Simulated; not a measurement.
# The self-interstitial Na_i (6-fold void) in Na3BrO (Pm-3m) at charge −1, part 2 of 2

Aim: the structure, spin and electronic states of Na_i (6-fold void) in Na3BrO (Pm-3m) with charge −1. The model is a cell of 60 host atoms with 1 Na put in.

Plane-wave PAW DFT, PBEsol; relaxation and single points of a defect supercell at fixed charge in a uniform background.

So far: The structure; Relaxing the atoms, PBEsol.

## 2. Relaxing the atoms, PBEsol (continued)

Level of this step: plane-wave PAW DFT, PBEsol; relaxation of all atoms of a defect supercell at fixed charge in a uniform background.

Step by step:

```
step  energy less that of the first step (eV)  largest force component (eV/Å)
   1                                   0.0000                          3.2548
   2                                  -1.6427                          1.4184
   3                                  -2.6812                          0.6000
   4                                  -2.9953                          0.1545
   5                                  -3.0668                          0.1849
   6                                  -3.1227                          0.1283
   7                                  -3.1705                          0.0878
   8                                  -3.2036                          0.0957
   9                                  -3.2270                          0.0256
  10                                  -3.2284                          0.0042
```

The atoms that moved most (Å, from the sites as typed, ahead of the random displacement, the mean shift of all atoms taken out):

```
atom      dx      dy      dz  length
Na37  -0.014   1.157  -0.001   1.157
Na61   0.014   1.019   0.000   1.019
Na51  -0.013  -0.088  -0.303   0.316
Na36  -0.003  -0.089   0.302   0.315
Na49   0.005   0.014  -0.295   0.295
Na34   0.015   0.013   0.294   0.294
Br40   0.245  -0.127   0.000   0.276
Br42  -0.218  -0.132  -0.002   0.254
```

The largest force component ends at 0.0042 eV/Å, within the tolerance of 0.02 eV/Å. The energy fell by 3.23 eV, counted from the randomly displaced start.

Neighbours of Na61 at the end:

```
atom  distance (Å)
 O43         2.364
 O58         2.364
Na37         2.410
Br40         2.752
Br42         2.754
Na51         2.802
Na36         2.802
 Na9         3.363
Na31         3.389
Na46         3.390
Na33         3.415
Na48         3.416
```

## 3. Single point

The relaxed structure is kept and the sampling changed to a 2×2×2 shifted mesh. This run also reports how far each state near the gap is spread, and the spin density at the nuclei.

The sampling is now a 2×2×2 shifted mesh.

Contents of qm1_M2.point/input.yaml:

```yaml
crystal:
  checkpoint: "../qm1_M2.relax.run"
  host: checkpoint
total_charge: -1
basis:
  ecutwfc: 420
  xc_grid: 2
hamiltonian:
  xc: pbesol
kpoints:
  mp_grid: { grid: [2, 2, 2], shift: [0.5, 0.5, 0.5] }
magnetization:
  spin_polarized: true
  initial_magnetization: 2
  spin_locking: { lock_magnetization: hard }
scf:
  occupations: { method: fermi_dirac, width: 0.01 }
  max_iter: 100
output:
  forces: true
  eigenvalues: true
  charged_corrections:
    epsilon: 3.26
    static_epsilon: 9.4
    defect_position: [0.833333, 0.583333, 0.0]
  eigenstates: { localisation: true }
  populations: true
  efg: {}
checkpoint:
  read: "../qm1_M2.relax.run"
  write: "../qm1_M2.point.run"
  compress: false
  write_wavefunctions: false
  write_every: 100000
```

On the command line:

```bash
> dft run input.yaml --threads 4 --pin off --max-ram 7536MiB --backend cpu --events-out ev --progress --plain --runs-dir out
```

Numbers of over 12 decimals in the logs are rounded to 6 here.

What it wrote:

```text
[...]
crystal.checkpoint: the structure is that of <dir>, a `relax` run, at its step 10: its result, under pbesol at a charge of -1 e; 61 atoms read, 0 with a starting moment; crystal.structure_sha256 for this input is
[...]
Crystal: 61 atoms, lattice volume = 1124.429 Å³
Basis set: ecut = 420 eV, 22007 PW (Γ), exchange–correlation on 144×180×128 points (8 copies of the dense FFT grid, shifted against one another)
Bands: 307, of which v1, the nominal top of the filled ones, is band 245 counted from 1 (244 counted from 0)
Symmetry: 1 space group operations
[...]
k-points: 4 of 8 (time reversal used)
[...]
Stability of the state it starts from, as read at its close in the collinear treatment: not read negative (Ritz values of 1 − χ₀K, real part plus size of imaginary part, from 1.0 to 1.2, by its mixing steps under no symmetry); [...]
Starting moments: Σ|m| = 2 μB on 61 of 61 sites; this step starts from the density that it was given
[...]
iter 1 solved again at ethr=9.34e-7 eV; its pass at ethr=3.10e-3 eV (dr2=4.58e-3 eV) is discarded
[...]
SCF iter   9: F=-94218.543424 eV  HF=-94218.543424 eV  |F-HF|=1.46e-10  |Δ(HF+E_count)|=  1.75e-10  Δρ=1.56e-7 (↑1.02e-7 ↓1.56e-7)  dr2=8.30e-10  dr2_m=6.78e-11  M=2.000 μB ∫|m|=2.011 μB  ethr=1.40e-12  ⟨swp⟩=2.1  Hψ=4572  notcnv=0
SCF 1 converged in 9 iterations: F = -94218.543424 eV  dr2 = 8.30e-10
[...]
SCF converged after 9 iterations
[...]
Magnetization: 2.0000 μB (246.0000 up, 244.0000 down)
Absolute magnetization: 2.0129 μB (∫|ρ↑−ρ↓|, with the PAW one-centre terms)
[...]
Per-site moments (μB) at R_I (Å): [(0.00455681, 0.933318), (0.00384893, 0.932740), (0.00460408, 0.933852), [... 58 left out ...]
Free energy (F): -94218.543424 eV
[...]
Internal energy: -94218.543325 eV  (E = F + TS)
E sigma→0 (E₀):  -94218.543375 eV
Entropy (-TS):   -0.000099 eV (-0.002 meV/atom)
Fermi energy:    6.651835 (↑ 7.207763, ↓ 4.938935) eV
[...]
--- Forces (eV/Å), atoms counted from 1 ---
  atom   1  Na    -0.00181899    -0.00994411    -0.00193012
  atom   2  Na     0.00188700    -0.00280169    -0.00164926
  [... 6 atoms left out ...]
  atom   9  Na     0.00181367     0.00919947    -0.00147114
  [... 5 atoms left out ...]
  atom  15  O     -0.00799917    -0.01931107     0.00648593
  [... 14 atoms left out ...]
  atom  30  O     -0.01218402    -0.02284721    -0.00962468
  [... 5 atoms left out ...]
  atom  36  Na     0.00126618    -0.00023048    -0.00652723
  [... 3 atoms left out ...]
  atom  40  Br     0.00032038     0.00160500     0.00097811
  [... 1 atom left out ...]
  atom  42  Br     0.00034711    -0.00423744     0.00151378
  atom  43  O     -0.00046390    -0.00076852     0.00139717
  [... 7 atoms left out ...]
  atom  51  Na     0.01050713    -0.00174602     0.00797590
  [... 6 atoms left out ...]
  atom  58  O      0.00248648     0.00245471    -0.00013908
  [... 2 atoms left out ...]
  atom  61  Na     0.00256988     0.00603787    -0.00018442
  max |Σ_I F_I| component: 1.59e-5 eV/Å
--- PAW observables at the nuclei: V_zz in 10²¹ V/m², potentials from the cell's mean, atoms counted from 1 ---
  [... 16 lines on atoms farther from the defect left out ...]
  atom   9  Na V_zz =    -4.036263   η = 0.0143   by run symmetry: allowed
            electrostatic potential = -976.725884 V   contact ρ = 5877.324356 e/Å³   contact ρ_s (e/Å³): all electrons +0.469198, valence +0.455906
  [... 10 lines on atoms farther from the defect left out ...]
  atom  15  O  V_zz =    +0.401545   η = 0.5871   by run symmetry: allowed
[...]
atom  30  O  V_zz =    +0.405303   η = 0.5710   by run symmetry: allowed
[...]
atom  36  Na V_zz =    -3.583870   η = 0.1085   by run symmetry: allowed
[...]
atom  40  Br V_zz =    +1.084745   η = 0.2888   by run symmetry: allowed
[...]
atom  42  Br V_zz =    -0.286765   η = 0.3432   by run symmetry: allowed
[...]
atom  43  O  V_zz =    +0.852357   η = 0.8675   by run symmetry: allowed
[...]
atom  51  Na V_zz =    -3.584752   η = 0.1089   by run symmetry: allowed
[...]
atom  58  O  V_zz =    +0.851361   η = 0.8664   by run symmetry: allowed
[...]
atom  61  Na V_zz =    -1.479649   η = 0.9190   by run symmetry: allowed
[...]
--- Charged-cell corrections in eV (Makov–Payne, q = -1.000 e, ε = 3.260 of the electrons, 9.400 with the ions) ---
[...]
E_corr1          = +0.589695  (monopole, q²α_M/2εL)
  F Makov-Payne    = n/a  (the rows are of the electrons' constant alone; dft place-levels tells what screens the charge)
[...]
--- Band table (eV; the first three rows and the last of 8) ---
[...]
[... further k-points left out ...]
--- Löwdin populations: 61 sites ---
  site symbol       q [e]    m [muB]
     0     Na      8.3673     0.0320
     1     Na      8.3619     0.0255
  [... 6 atoms left out ...]
     8     Na      8.3776     0.0444
  [... 5 atoms left out ...]
    14      O      7.2763     0.0212
  [... 14 atoms left out ...]
    29      O      7.2763     0.0212
  [... 5 atoms left out ...]
    35     Na      8.3943     0.0622
  [... 3 atoms left out ...]
    39     Br      7.5507     0.0271
  [... 1 atom left out ...]
    41     Br      7.5510     0.0249
    42      O      7.2712     0.0262
  [... 7 atoms left out ...]
    50     Na      8.3937     0.0615
  [... 6 atoms left out ...]
    57      O      7.2713     0.0262
  [... 2 atoms left out ...]
    60     Na      8.3828     0.0552
  spilling = 0.004646 (of n_electrons = 490.000000)
```

It took 3.6 min on 4 threads of Arm Neoverse V1, shared host; peak memory 6.3 GiB.

Under PBEsol at a 2×2×2 shifted mesh the largest force component on this structure is 0.02 eV/Å.

From eigenstates.tsv, first k-point; energies on the run's zero. The participation number counts the atoms that a state is spread over, of 61; bands count from 0.

```
spin  band  energy (eV)  occupation  participation  largest share on  share
down   238        3.592        1.00            8.5               O28   0.21
down   239        3.598        1.00           10.5               O13   0.15
down   240        3.625        1.00           10.4               O13   0.15
down   241        3.632        1.00           11.3               O45   0.15
down   242        3.650        1.00           10.5               O28   0.17
down   243        3.669        1.00            8.2               O13   0.22
down   244        6.371        0.00           56.6              Na52   0.03
down   245        6.922        0.00           56.2              Na52   0.02
down   246        7.388        0.00           56.1              Br56   0.03
down   247        7.569        0.00           47.2              Na52   0.05
down   248        7.964        0.00           49.2               Na9   0.03
  up   240        3.598        1.00           10.6               O13   0.15
  up   241        3.610        1.00           11.9               O45   0.14
  up   242        3.627        1.00           11.1               O28   0.14
  up   243        3.648        1.00            7.9               O13   0.23
  up   244        6.230        1.00           55.9              Na52   0.03
  up   245        6.784        1.00           55.5               Na9   0.02
  up   246        7.274        0.00           55.8              Br56   0.03
  up   247        7.405        0.00           44.9              Na52   0.06
  up   248        7.805        0.00           45.7              Na34   0.04
  up   249        7.915        0.00           49.7              Na36   0.04
  up   250        8.030        0.00           52.4              Na17   0.03
```

Under PBEsol at the first k-point of a 2×2×2 shifted mesh, the highest filled state is spin up, spread over 56 of 61 atoms, and the lowest empty one, 0.41 eV below it, is spin down, spread over 57 of 61 atoms.

Löwdin populations of the atoms near the centre, and their excess over far atoms of the same element, which can also hold differences between inequivalent host sites (the log counts sites from 0):

```
atom  distance from the centre (Å)  electrons  excess
Na61                          1.02      8.383   0.013
 Na9                          2.34      8.378   0.007
Br42                          2.49      7.551  -0.002
Br40                          2.52      7.551  -0.002
Na51                          2.57      8.394   0.024
Na36                          2.58      8.394   0.024
 O58                          3.02      7.271  -0.009
 O43                          3.02      7.271  -0.009
```

The atoms' spheres hold 0.52 of the 2 μB, none over 0.02 μB.

Contact couplings A = (2/3) μ0 ge μB gN μN ρs / (2S h), for each element's most abundant magnetic isotope:

```
atom  isotope  distance from the centre (Å)  contact spin density (e/Å³)  A (MHz)
Br25     79Br                          6.74                         4.60    383.2
Br55     79Br                          5.07                         4.57    380.6
Br40     79Br                          2.52                         4.23    352.0
Br10     79Br                          5.24                         4.22    351.6
Br56     79Br                          6.75                         3.95    328.5
Br57     79Br                          5.08                         3.94    328.0
Br27     79Br                          6.84                         3.64    303.1
Br26     79Br                          6.84                         3.62    301.5
Br42     79Br                          2.49                         3.35    278.8
Br41     79Br                          5.23                         3.34    277.7
```

From the caveats of place-levels on the PBEsol run of this state at a 2×2×2 shifted mesh, each cut to its opening words:

- charge −1 (2 μB): it parts from the run at its places by a charge that spreads by about 4.4 Å along one vector (1.6 Å or more is wide), by its potential at epsilon 3.26, taken [...]
- charge −1 (2 μB): its alignment with the host at atomic sites is doubtful: a part of the defect, Na at [0.0841, 0.8358, 1.0000], stands 3.43 Å off the defect's place or the [...]
- charge −1 (2 μB): its alignment with the host at atomic sites is doubtful: the mean over the far sites moves by -0.1081 eV from their farther parts to their nearer, more than [...]
- charge −1 (2 μB): its displacements don't fall off away from the defect: farther atoms stand 0.016 Å off the host's places
- charge −1 (2 μB): its moments are held at its close (magnetization.spin_locking), by a field of 0.489 eV a Bohr magneton, and its energy and levels are of the state that this [...]

## 4. Outcome

| Item | Value |
| --- | --- |
| charge | −1 |
| total moment | 2.00 μB, locked in the input |
| energy over the lowest state of this charge, uncorrected | 0.78 eV |
| energy gained in the first finished relaxation of this state as set up | 3.23 eV, from the start as set up |
| largest displacement from the places given at the start | 1.16 Å |
| neighbours of Na61 | O 2.36, O 2.36, Na 2.41, Br 2.75, Br 2.75, Na 2.80, Na 2.80 Å |
| highest filled state at the first k-point | spin up, spread over 56 of 61 atoms |
| lowest empty state at the first k-point | 0.41 eV below it, spin down, spread over 57 of 61 atoms |

What this shows: At charge −1 the cell relaxes by 3.23 eV from its start (a figure that depends in part on that start) in its first finished relaxation; after the last one (PBEsol) atoms stand up to 1.16 Å from the places given at the start; at the first k-point the highest filled state is spread over 56 of 61 atoms and the lowest empty one lies 0.41 eV below it. place-levels (PBEsol) holds charge −1 at 0 μB (lowest) and 2 μB (0.81 eV over the lowest), and puts (0/−1) at 2.00 eV (with band filling) above the valence top, with a gap of 1.94 eV. Another run of this charge, with another spin or start, lies 0.78 eV lower under PBEsol at a 2×2×2 shifted mesh, so this is not the ground state. The energy fell by 3.228 eV from the randomly displaced start; against the sites as typed, Na37 ends farthest off, by 1.16 Å, once the mean shift is taken out. Na61 ends 1.02 Å from where it was put, so the defect's name tells the start alone. Under PBEsol the spin or a carrier reads as spread out; as far as it is, those hyperfine couplings shrink as the cell grows and aren't those of a centre alone. Keep in mind: PBEsol makes the gap too small and tends to spread out bound carriers.

[Logs are printed without paths, hosts, clocks, repeated set-up lines and the standing remarks that a program may print on its own settings, such as how far it seeks lower states.]

[Hosts, paths, dates, database ids (printed as entryN), source tags and the programs' standing remarks are cut or masked in the printed files.]

[A defect's name tells the site on which it was built; relaxed atoms can leave that site.]

[For some hosts the program warned that the k-mesh of the response run may be too coarse for force constants and the static dielectric constant; such warnings are not shown here.]
